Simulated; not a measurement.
# Bands by layer and vacuum level of the (110) face of CsCl-type AlRu (12-atom slab), part 2 of 2

Aim: the bands that angle-resolved photoemission would see on the (110) face of CsCl-type AlRu (12-atom slab), and the vacuum level.

DFT, PBEsol, plane-wave PAW, scalar-relativistic; PAW set soft_1.

So far, work function, upper face (eV): step 2 (relaxing the atoms) 4.79.

## (3) Bands by layer

The main run: bands along the zone's path, each state's share in the top and middle regions, the DOS and the planar potential.

Input file input.yaml:

```yaml
crystal:
  lattice:
    - [2.9916, 0.0, 0.0]
    - [0.0, 4.2307612932, 0.0]
    - [0.0, 0.0, 26.576903233]
  atoms:
    - { symbol: Al, position: [1.0, 0.0, 0.6969780094] }
    - { symbol: Ru, position: [0.5, 0.5, 0.6963645785] }
    - { symbol: Al, position: [1.0, 0.5, 0.6183383716] }
    - { symbol: Ru, position: [0.5, 0.0, 0.6181299388] }
    - { symbol: Al, position: [1.0, 0.0, 0.53979735] }
    - { symbol: Ru, position: [0.5, 0.5, 0.53979735] }
    - { symbol: Al, position: [1.0, 0.5, 0.46020265] }
    - { symbol: Ru, position: [0.5, 0.0, 0.46020265] }
    - { symbol: Al, position: [1.0, 0.0, 0.3816616284] }
    - { symbol: Ru, position: [0.5, 0.5, 0.3818700612] }
    - { symbol: Al, position: [1.0, 0.5, 0.3030219906] }
    - { symbol: Ru, position: [0.5, 0.0, 0.3036354215] }
kpoints:
  mp_grid: { grid: [12, 10, 1] }
scf:
  occupations: { method: fermi_dirac, width: 0.05 }
  n_extra_bands: 11
hamiltonian:
  xc: pbesol
  pseudopotentials: { kind: paw, paw: { folder: soft_1 }, xc_functional: pbe }
output:
  forces: true
  write_potential: true
  volumetric_format: []
  dos:
    projected: true
    de: 0.05
    e_range: [-30, 12]
    method: { smearing: { sigma: 0.15, scheme: gaussian } }
  eigenstates:
    kpoints:
      - [0.5, 0.0, 0.0]
      - [0.45, 0.0, 0.0]
      - [0.4, 0.0, 0.0]
      - [0.35, 0.0, 0.0]
      - [0.3, 0.0, 0.0]
      - [0.25, 0.0, 0.0]
      # [... 28 more points ...]
      - [0.5, 0.125, 0.0]
      - [0.5, 0.0625, 0.0]
    e_range: [-8.0, 4.0]
    unfold:
      supercell_matrix: [[1, 0, 0], [0, 1, 0], [0, 0, 1]]
      layers:
        axis: 3
        edges: [0.152516, 0.421036, 0.421136, 0.578967, 0.579067, 0.847483]
```

Launch:

```console
$ dft run input.yaml --threads 4 --pin off --max-ram 11264MiB --backend cpu --events-out ev --progress --plain --runs-dir out
```

Numbers of over 12 decimals in the logs are rounded to 6 here.

Log:

```text
[...]
Crystal: 12 atoms, lattice volume = 336.377 Å³
Basis set: ecut = 420 eV, 6511 PW (Γ), exchange–correlation on 40×60×360 points (8 copies of the dense FFT grid, shifted against one another)
Bands: 68, of which v1, the nominal top of the filled ones, is band 57 counted from 1 (56 counted from 0)
Symmetry: 8 space group operations
[...]
k-points: 42 of 120
[...]
SCF iter   1: F=—  HF=-38056.822818 eV  |F-HF|=—  |Δ(HF+E_count)|=         —  Δρ=7.35e-2  dr2=6.94e1  ethr=3.10e-3  ⟨swp⟩=10.0  Hψ=13816  notcnv=0  defer=15
[...]
SCF iter  10: F=-38050.115416 eV  HF=-38050.115416 eV  |F-HF|=1.51e-7  |Δ(HF+E_count)|=   1.23e-6  Δρ=3.15e-6  dr2=2.26e-8  ethr=8.77e-11  ⟨swp⟩=24.9  Hψ=27455  notcnv=0
SCF 1 converged in 10 iterations: F = -38050.115416 eV  dr2 = 2.26e-8
[...]
NSCF: frozen V_eff on 36 k-points
[...]
SCF converged after 10 iterations
Free energy (F): -38050.115416 eV
[...]
Internal energy: -38050.025266 eV  (E = F + TS)
E sigma→0 (E₀):  -38050.070341 eV
Entropy (-TS):   -0.090150 eV (-7.512 meV/atom)
Fermi energy:    5.170996 eV
[...]
--- Forces (eV/Å), atoms counted from 1 ---
  atom   1  Al    -0.00000000    -0.00000000    -0.01322626
  atom   2  Ru    -0.00000000     0.00000000    -0.01167389
  atom   3  Al     0.00000000     0.00000000    -0.00635999
  atom   4  Ru     0.00000000    -0.00000000     0.02455211
  atom   5  Al     0.00000000     0.00000000    -0.07906932
  atom   6  Ru    -0.00000000     0.00000000    -0.11466831
  atom   7  Al    -0.00000000    -0.00000000     0.07906932
  atom   8  Ru     0.00000000    -0.00000000     0.11466831
  atom   9  Al    -0.00000000    -0.00000000     0.00635999
  atom  10  Ru     0.00000000     0.00000000    -0.02455211
  atom  11  Al     0.00000000     0.00000000     0.01322626
  atom  12  Ru     0.00000000    -0.00000000     0.01167389
  max |Σ_I F_I| component: 1.39e-17 eV/Å
--- Band table (eV; the first three rows and the last of 42) ---
  k-point 0: bands = [... 53 lower, 4.7656, 4.8574, 5.1233, 5.1428, 5.2061, 5.2665, 5.2900, 5.3003, ... 7 higher]
  k-point 1: bands = [... 53 lower, 4.7561, 4.9020, 5.0826, 5.0901, 5.1966, 5.3095, 5.3263, 5.3414, ... 7 higher]
  k-point 2: bands = [... 53 lower, 4.7642, 4.8348, 4.8554, 5.1479, 5.2649, 5.3621, 5.4097, 5.4123, ... 7 higher]
  k-point 41: bands = [... 53 lower, 4.5102, 4.8265, 4.8265, 5.3347, 5.3347, 5.8408, 5.8408, 6.4609, ... 7 higher]
```

Run time: 29 s. Hardware: 4 threads of Arm Neoverse V2, shared host; peak memory 1.2 GiB.

Numbers from this step:

```yaml
free_energy: -38050.1154 eV
energy_at_zero_smearing: -38050.0703 eV
smearing_term_ts: 0.09015 eV
fermi_energy: 5.171 eV
zero_of_energy: Fermi level
share_of_occupied_states_in_no_projected_shell: 0.0102 of the occupied states in the window
dos_at_the_fermi_level: 11.14 states/eV/cell
work_function_upper_face: 4.797 eV
work_function_lower_face: 4.797 eV
```

A(k,E), total over k along the path and E. Zero: Fermi level.

Values in eV⁻¹, 12 rows by 16 columns, each cell a mean:
```
3.7 2.8 1.5 1.0 1.1 1.6 1.9 3.1 2.9 2.4 1.6 1.9 1.0 1.0 2.7 3.8
3.4 1.9 1.4 1.0 1.2 1.6 2.3 1.9 1.7 1.4 1.8 2.7 3.7 4.8 5.1 4.1
3.2 2.2 2.4 1.8 0.7 0.8 0.9 1.2 1.7 2.0 1.8 2.1 3.5 3.8 3.0 3.1
4.6 4.9 3.7 5.7 7.3 7.1 6.5 6.2 5.3 2.6 1.1 3.3 4.5 4.1 4.2 4.3
4.5 6.2 7.5 8.7 9.4 8.8 7.4 5.2 5.2 7.5 9.8 9.0 7.3 6.5 4.7 4.4
4.1 5.5 6.8 5.1 5.3 6.1 7.2 8.3 8.6 8.7 9.0 7.8 7.2 5.8 5.6 4.2
4.7 3.3 3.7 5.5 3.7 3.4 4.2 5.6 6.0 6.8 6.1 5.2 5.5 5.1 4.1 4.7
3.4 5.5 6.9 5.8 6.2 5.8 4.1 3.4 3.5 3.2 3.7 5.1 4.7 4.4 4.2 3.4
5.7 3.8 0.9 0.6 0.7 1.4 2.7 2.5 2.4 2.2 1.6 0.8 1.2 2.6 4.2 5.3
4.2 2.3 2.1 1.3 0.7 1.1 1.7 2.2 2.0 2.1 2.4 3.3 3.8 4.2 5.1 5.4
1.3 1.6 1.3 1.8 2.1 2.0 1.9 2.3 2.3 2.7 3.5 2.6 2.1 1.6 0.9 0.7
0.3 1.3 1.1 0.9 0.7 0.9 1.0 1.9 2.6 1.7 0.4 0.2 0.2 0.2 0.2 0.2
```
Columns: k along the path (Å⁻¹) from 0 to 3.59 (not evenly spaced); rows upwards: E (eV) from -7.7 to 3.39.

A(k,E), top over k along the path and E. Zero: Fermi level.

Values in eV⁻¹, 12 rows by 16 columns, each cell a mean:
```
1.21 0.95 0.49 0.31 0.37 0.51 0.65 1.11 1.07 0.83 0.51 0.54 0.39 0.29 0.82 1.20
1.10 0.66 0.50 0.29 0.30 0.45 0.64 0.47 0.42 0.41 0.62 0.95 1.17 1.50 1.68 1.33
1.01 0.73 0.89 0.71 0.26 0.27 0.34 0.48 0.72 0.91 0.77 0.78 1.26 1.37 1.02 1.00
1.73 1.76 1.35 2.08 2.82 2.75 2.51 2.38 1.97 0.90 0.39 1.19 1.61 1.47 1.52 1.62
1.42 1.99 2.46 2.93 3.32 3.16 2.64 1.81 1.76 2.51 3.30 3.11 2.49 2.24 1.63 1.39
1.39 2.06 2.50 1.83 1.58 1.80 2.28 2.70 2.85 2.99 3.08 2.63 2.42 1.97 1.89 1.41
1.75 1.14 1.25 1.87 1.33 1.24 1.50 1.93 2.04 2.33 2.20 1.89 1.94 1.72 1.43 1.75
1.18 1.81 2.13 1.75 1.90 1.80 1.24 1.04 1.11 1.01 1.04 1.41 1.34 1.43 1.45 1.18
1.83 1.18 0.26 0.18 0.21 0.43 0.90 0.88 0.83 0.72 0.48 0.26 0.36 0.83 1.39 1.69
1.32 0.75 0.72 0.44 0.25 0.39 0.61 0.72 0.66 0.70 0.91 1.24 1.35 1.42 1.55 1.68
0.40 0.53 0.40 0.59 0.72 0.65 0.57 0.79 0.83 0.97 1.03 0.71 0.56 0.43 0.25 0.20
0.08 0.41 0.39 0.30 0.24 0.28 0.34 0.62 0.75 0.43 0.11 0.06 0.06 0.06 0.05 0.05
```
Columns: k along the path (Å⁻¹) from 0 to 3.59 (not evenly spaced); rows upwards: E (eV) from -7.7 to 3.39.

A(k,E), middle over k along the path and E. Zero: Fermi level.

Values in eV⁻¹, 12 rows by 16 columns, each cell a mean:
```
1.31 0.89 0.52 0.34 0.38 0.55 0.64 0.84 0.79 0.75 0.59 0.80 0.26 0.38 1.07 1.37
1.18 0.56 0.44 0.39 0.57 0.74 0.98 0.92 0.85 0.60 0.56 0.80 1.38 1.81 1.77 1.48
1.16 0.70 0.63 0.41 0.21 0.22 0.22 0.24 0.23 0.22 0.29 0.50 0.94 1.02 0.95 1.11
1.18 1.39 1.05 1.52 1.70 1.65 1.48 1.48 1.33 0.77 0.31 0.97 1.22 1.14 1.20 1.09
1.66 2.25 2.59 2.83 2.75 2.48 2.18 1.59 1.70 2.44 3.22 2.81 2.34 2.02 1.44 1.57
1.28 1.41 1.79 1.46 2.13 2.45 2.69 2.90 2.90 2.71 2.81 2.55 2.35 1.90 1.77 1.34
1.17 1.03 1.20 1.79 1.06 0.94 1.18 1.73 1.88 2.18 1.68 1.39 1.62 1.68 1.28 1.20
1.09 1.93 2.67 2.32 2.38 2.24 1.64 1.32 1.30 1.18 1.59 2.30 2.03 1.58 1.31 1.03
2.06 1.42 0.33 0.21 0.25 0.48 0.94 0.77 0.76 0.81 0.67 0.29 0.44 0.97 1.45 1.94
1.58 0.84 0.66 0.40 0.24 0.32 0.46 0.72 0.68 0.69 0.54 0.82 1.07 1.39 1.99 2.04
0.54 0.54 0.47 0.59 0.68 0.68 0.75 0.75 0.62 0.78 1.47 1.20 0.94 0.70 0.37 0.30
0.11 0.48 0.35 0.32 0.26 0.30 0.34 0.69 1.13 0.84 0.16 0.08 0.07 0.07 0.06 0.06
```
Columns: k along the path (Å⁻¹) from 0 to 3.59 (not evenly spaced); rows upwards: E (eV) from -7.7 to 3.39.

Peaks of A(k,E) at the labelled points: for each region the eleven nearest the zero at most, each over 6 % of that point's highest, and the highest may be left out; weight and spread sum the levels within three half widths or 0.3 eV, so near peaks share levels. Peaks of the spectral function, the first 40 of 128 rows:

```tsv
point	weight on	E (eV)	A (1/eV)	weight near the peak	rms spread of levels (eV)
X	total	-2.78	4.412	3	0.229
X	total	-2.28	8.627	4	0.051
X	total	-1.72	5.089	2	0.044
X	total	-1.24	3.554	3	0.356
X	total	-0.76	6.694	4	0.173
X	total	-0.36	4.21	5	0.265
X	total	-0.12	4.103	4	0.26
X	total	0.26	5.806	4	0.219
X	total	0.72	3.768	2	0.127
X	total	1.26	4.066	2	0.08
X	total	2.26	6.58	5	0.209
X	top	-2.28	3.821	1.833	0.049
X	top	-1.72	1.589	0.591	0.044
X	top	-1.24	0.94	0.871	0.377
X	top	-0.76	2.04	1.266	0.182
X	top	-0.36	1.54	1.733	0.278
X	top	-0.12	1.68	1.549	0.253
X	top	0.26	2.094	1.572	0.23
X	top	0.72	1.329	0.746	0.127
X	top	1.24	1.218	0.575	0.08
X	top	2.26	2.046	1.626	0.217
X	top	2.6	1.445	1.913	0.315
X	middle	-2.78	1.807	1.102	0.178
X	middle	-2.34	1.008	0.893	0.216
X	middle	-1.72	1.91	0.819	0.044
X	middle	-1.24	1.673	1.258	0.325
X	middle	-0.76	2.609	1.464	0.152
X	middle	0.26	1.617	0.854	0.155
X	middle	0.74	1.117	0.507	0.125
X	middle	1.3	1.636	0.849	0.08
X	middle	2.26	2.486	1.746	0.192
X	middle	3.02	1.836	1.543	0.296
Γ	total	-6.78	2.386	1	0
Γ	total	-6.02	4.402	2	0.015
Γ	total	-3.54	9.771	6	0.132
Γ	total	-3.04	6.664	5	0.216
Γ	total	-2.32	3.299	1	0
Γ	total	-1.54	7.274	7	0.226
Γ	total	-1.14	11.26	10	0.254
Γ	total	-0.38	9.229	9	0.303
```

The DOS has structure finer than the step of the table below, so its rows give means over 0.5 eV, whole bins alone (the curve runs from -11.4 to 3.12 eV). Peaks (eV: height): total -5.88: 6.94, -3.38: 13.9, -0.78: 19.9, 2.42: 7.18; Ru 4d -3.38: 10.2, -0.78: 17.0, 2.42: 4.19; Al 3p -5.67: 1.26, -3.77: 3.29, -1.68: 2.20, 2.52: 2.25; Al 3s -5.67: 2.35; Ru 5s -8.68: 0.443, -7.58: 0.533, -6.58: 0.489, -3.77: 0.497.

* holds the states left over by the projection beside any projected weight of its own. DOS against E, zero at the Fermi level; means over each step; values in states/eV/cell:

```tsv
E (eV)	total	Ru 4d	Al 3p	Al 3s	Ru 5s	Ru 5p*
-10.5	0	0	0	0	0	0
-10.0	0.00165	0	8.1e-5	5.7e-4	9.9e-4	7.7e-6
-9.5	0.256	2.5e-4	0.0209	0.0877	0.145	0.00162
-9.0	0.636	0.00314	0.103	0.213	0.310	0.00723
-8.5	1.01	0.0128	0.234	0.336	0.415	0.0167
-8.0	1.19	0.0342	0.343	0.394	0.397	0.0258
-7.5	1.78	0.0909	0.567	0.594	0.482	0.0450
-7.0	1.94	0.184	0.656	0.650	0.397	0.0563
-6.5	3.03	0.514	0.950	1.04	0.436	0.0900
-6.0	5.95	2.32	1.16	2.01	0.319	0.140
-5.5	5.87	2.60	1.11	1.88	0.158	0.120
-5.0	2.99	1.52	0.776	0.562	0.0939	0.0400
-4.5	3.03	1.42	1.03	0.366	0.164	0.0506
-4.0	7.29	4.12	2.33	0.372	0.352	0.115
-3.5	12.5	8.62	2.91	0.342	0.367	0.214
-3.0	10.0	7.78	1.87	0.0996	0.123	0.165
-2.5	8.86	6.94	1.53	0.130	0.123	0.138
-2.0	11.9	9.55	1.65	0.230	0.249	0.186
-1.5	15.2	12.6	1.94	0.219	0.256	0.230
-1.0	17.4	14.8	1.85	0.176	0.332	0.285
-0.5	15.5	13.2	1.52	0.164	0.241	0.324
0.0	10.8	8.92	1.32	0.110	0.160	0.247
0.5	5.04	3.19	1.26	0.145	0.242	0.203
1.0	3.51	1.98	0.990	0.120	0.237	0.185
1.5	3.27	1.83	1.00	0.0687	0.205	0.161
2.0	3.54	2.03	1.11	0.0814	0.136	0.180
2.5	6.40	3.56	2.06	0.307	0.229	0.244
```

This run's widths, added to any smearing of the DOS itself: Gaussian 0.2 eV, Lorentzian 0.05 eV plus 0.03 an eV of depth. Table of intensity by binding energy, zero at the Fermi level; values in % of the maximum within 13 eV:

```tsv
binding energy (eV)	21.2 eV	150 eV	1486.7 eV	8047.8 eV
-1	0.766	0.838	0.772	0.819
0	31.8	32.5	31.6	31.0
1	91.6	92.4	91.6	91.9
2	60.4	65.3	60.3	61.8
3	48.4	53.5	48.7	48.5
4	26.2	38.1	27.5	34.8
5	11.2	20.6	12.4	18.9
6	14.7	35.2	18.2	37.7
7	2.40	12.7	4.11	17.1
8	0.900	7.35	2.15	12.9
9	0.404	3.67	1.19	8.47
10	0.153	0.581	0.248	1.09
11	0.101	0.260	0.132	0.380
```

Maxima picked by a test of local sharpness, so broad peaks and shoulders can be missing; peaks within 0.45 eV of a curve's cut are left out. Valence peaks, by row:

```tsv
photon energy (eV)	binding energy (eV)	height (% of the maximum within 13 eV)	main shell	its share (%)
21.2	5.7	17.74	Ru 4d	91.08
21.2	3.4	54.72	Ru 4d	99
21.2	2.9	48.76	Ru 4d	99.37
21.2	0.8	100	Ru 4d	99.55
150	5.75	39.6	Al 3s	47.81
150	3.4	64.38	Ru 4d	71.93
150	0.8	100	Ru 4d	86.72
1487	5.75	21.27	Ru 4d	75.8
1487	3.4	55.95	Ru 4d	96.89
1487	2.9	48.98	Ru 4d	98.29
1487	0.8	100	Ru 4d	98.56
8048	5.8	40.68	Al 3s	49.78
8048	3.4	60.02	Ru 4d	82.54
8048	0.8	100	Ru 4d	89.83
```

The planar mean, electrostatic potential oscillates, so the rows of the table below give means over windows of 2.07 Å about each position, cut where the curve ends. Its maxima inside the range that stand out by 2 % of the span (Å: eV): 9.2: -1.65, 11.2: -1.59, 13.3: -1.32, 15.4: -1.59, 17.4: -1.65. Its minima: 8.1: -15.9, 10.2: -16.0, 12.3: -16.0, 14.3: -16.0, 16.4: -16.0, 18.5: -15.9.

From the Fermi level. Planar mean, electrostatic potential against z; means over each step:

```tsv
z (Å)	planar mean, electrostatic potential (eV)
1.03	4.80
3.10	4.80
5.17	4.70
7.24	-4.95
9.31	-9.36
11.38	-9.34
13.45	-9.07
15.52	-9.35
17.59	-9.34
19.66	-1.73
21.73	4.75
23.80	4.80
25.87	4.80
```

Shapes are the site's partial DOS without matrix elements, which overweights lines from ligand s bands. The intensity by emission energy less the core level's binding energy, zero at the Fermi level; read off at these points; values in % of the unpolarised maximum:

```tsv
emission energy less the core level's binding energy (eV)	Al K-beta	Al K-beta, E along x	Al K-beta, E along y	Al K-beta, E along z	Al L2,3	Ru L-beta2
-11.00	1.18	1.22	1.17	1.14	0.432	2.75
-10.50	1.52	1.56	1.51	1.48	0.635	3.15
-10.00	2.14	2.18	2.11	2.13	1.20	3.65
-9.50	3.63	3.65	3.53	3.72	4.94	4.29
-9.00	6.75	6.79	6.57	6.88	10.5	5.14
-8.50	11.2	11.5	11.1	11.0	15.9	6.30
-8.00	16.4	16.7	16.6	15.8	19.8	7.91
-7.50	22.9	23.8	22.8	22.2	28.3	10.2
-7.00	28.9	30.3	29.2	27.3	32.9	13.5
-6.50	37.1	38.8	37.0	35.5	50.5	18.1
-6.00	43.8	45.2	44.1	42.0	90.9	23.5
-5.50	44.1	49.2	41.6	41.4	85.7	28.7
-5.00	40.9	45.4	41.0	36.3	30.7	34.2
-4.50	52.0	56.7	55.7	43.6	20.1	42.1
-4.00	83.8	90.4	89.9	71.2	18.9	53.6
-3.68	99.4	110	104	84.9	19.3	61.6
-3.58	99.8	111	103	85.1	18.2	64.0
-3.50	98.5	110	102	83.8	17.3	65.8
-3.00	79.2	90.6	77.2	69.9	5.75	75.6
-2.50	68.5	68.0	61.3	76.1	6.90	83.8
-2.00	69.8	66.7	65.2	77.4	11.5	92.3
-1.50	74.4	63.9	80.6	78.6	10.6	99.0
-1.00	71.0	56.2	75.3	81.2	8.55	98.5
-0.50	58.2	51.7	57.0	64.9	8.62	86.3
0.00	30.2	28.3	27.5	29.2	2.87	64.4
0.50	8.55	7.87	8.10	8.58	0.208	42.9
1.00	4.38	4.08	4.27	4.48	0.162	28.3
```

Shapes are the site's partial DOS without matrix elements, which overweights lines from ligand s bands. Emission peaks, by row:

```tsv
line	energy (eV)	height (%)
Al K-beta	-5.75	45.16
Al K-beta	-3.6	100
Al K-beta	-1.6	75.12
Al K-beta, E along x	-5.55	49.36
Al K-beta, E along x	-3.6	110.9
Al K-beta, E along x	-1.75	69.94
Al K-beta, E along x	-0.85	57.12
Al K-beta, E along y	-5.9	44.66
Al K-beta, E along y	-3.65	104
Al K-beta, E along y	-1.4	81.66
Al K-beta, E along z	-5.75	43.54
Al K-beta, E along z	-3.6	85.31
Al K-beta, E along z	-1	81.33
Al L2,3	-5.8	100
Al L2,3	-3.85	20.9
Al L2,3	-1.85	11.79
Al L2,3	-1.35	11.06
Al L2,3	-0.65	9.343
Ru L-beta2	-1.25	100
```

The spectra weight each projected shell by its atomic cross section (Dirac–Hartree–Slater) and angular factor, for linear light with the analyser at 0° from the polarisation. Broadening, on top of any smearing of the DOS itself: a Gaussian of 0.2 eV and a Lorentzian of 0.05 eV plus 0.03 times the binding energy (full widths), Fermi edge at 300 K. Each atom is damped by exp[−depth/(λ cos θ)], θ = 0° from the normal, λ from the universal curve. Curves are cut 10 eV under the photon energy, above any shell that the free atom's threshold puts out of reach, or at the lower edge of the window: 11.2 eV at 21.2 eV, 11.4 eV at 150 eV, 11.4 eV at 1486.7 eV and 11.4 eV at 8047.8 eV. A star in tables and legends marks shells that hold the states left over by the projection (1.0 % of the filled ones), a stand-in for orbitals that the files don't project on. Dipole terms alone, which is rough above 3 keV; no background, satellites or final-state effects.

How the area divides among the shells (%):

```tsv
shell	21.2 eV	150 eV	1486.7 eV	8047.8 eV
Al 3s	1.2	12.9	3.7	13.6
Al 3p	0.3	16.8	0.6	0.3
Ru 5s	0.1	2.3	1.4	15.3
Ru 4d	98.2	67.9	94.1	70.0
```

Regions along c: top from 15.4 to 22.5 Å, middle from 11.2 to 15.4 Å.

States with weight above 0.08 nearest the zero at Γ of the zone, within the window kept, -7.9 to 3.4 eV (levels that the program groups as degenerate share a row):

```tsv
E (eV)	weight, total	weight, top	weight, middle
-0.41	1.00	0.44	0.12
-0.41	1.00	0.27	0.46
-0.31	1.00	0.31	0.38
-0.05	1.00	0.46	0.09
-0.03	1.00	0.47	0.06
0.04	1.00	0.29	0.43
0.10	1.00	0.48	0.04
0.12	1.00	0.26	0.48
0.13	1.00	0.48	0.04
0.14	1.00	0.35	0.30
```

States with weight above 0.08 nearest the zero at Y of the zone, within the window kept, -7.9 to 3.4 eV (levels that the program groups as degenerate share a row):

```tsv
E (eV)	weight, total	weight, top	weight, middle
-1.61	2.00	0.20	1.60
-1.58	2.00	0.45	1.09
-1.54	2.00	0.90	0.19
-1.37	2.00	0.94	0.12
-1.31	2.00	0.85	0.29
-0.84	2.00	0.64	0.72
-0.26	2.00	0.58	0.84
0.14	2.00	0.85	0.29
0.37	2.00	0.62	0.76
0.55	2.00	0.98	0.04
```

States with weight above 0.08 nearest the zero at S of the zone, within the window kept, -7.9 to 3.4 eV (levels that the program groups as degenerate share a row):

```tsv
E (eV)	weight, total	weight, top	weight, middle
-1.65	2.00	0.48	1.04
-1.47	2.00	0.76	0.47
-1.45	2.00	0.70	0.60
-0.84	2.00	0.42	1.15
-0.70	2.00	0.75	0.50
-0.66	2.00	0.72	0.56
-0.34	2.00	0.91	0.18
0.16	2.00	0.64	0.73
0.67	2.00	0.72	0.55
1.29	2.00	0.77	0.46
```

The largest force component on a free atom is 0.025 eV/Å, so the atoms are at rest for these settings too. At the Fermi level the DOS is 11.14 states/eV a cell, and on the broadened curves Ru 4d holds 84 % of the total there.

## (4) Summary of results

```
work function                                                                 : 4.80 eV
Ru 4d centre of the filled part above −10 eV, from the plotted curve, layer 1 : -1.88 eV
Ru 4d centre of the filled part above −10 eV, from the plotted curve, layer 3 : -2.25 eV
Ru 4d centre of the filled part above −10 eV, from the plotted curve, middle  : -2.25 eV
```

The Fermi level of the (110) face of CsCl-type AlRu (12-atom slab) lies 4.80 eV below the vacuum. Only the strongest levels a point were stored, too few to count surface states. At 21.2 eV the valence spectrum has its highest listed peaks within 10.8 eV at 0.8 eV (Ru 4d), 2.9 eV (Ru 4d) and 3.4 eV (Ru 4d). At 1486.7 eV the valence spectrum has its highest listed peaks within 11 eV at 0.8 eV (Ru 4d), 2.9 eV (Ru 4d) and 3.4 eV (Ru 4d). The shell named is the one with most of the intensity, cross sections included, not always the one with most states there. In the main run, from 1486.7 eV towards hard X-rays the Ru 5s share grows by 14 points, as its cross section falls more slowly with photon energy than those of the shells it gains on. The slab's own atoms span 10.5 Å, so bulk bands appear as a few quantum-well levels, and states of the two faces can mix.

[Logs are printed without paths, hosts, clocks, repeated set-up lines and the standing remarks that a program may print on its own settings, such as how far it seeks lower states.]

[Hosts, paths, dates, database ids (printed as entryN), source tags and the programs' standing remarks are cut or masked in the printed files.]

[Maps of the electrostatic potential energy from the program leave out the sawtooth potential of an applied field or a dipole correction, so their vacuum need not be flat; work functions include it.]
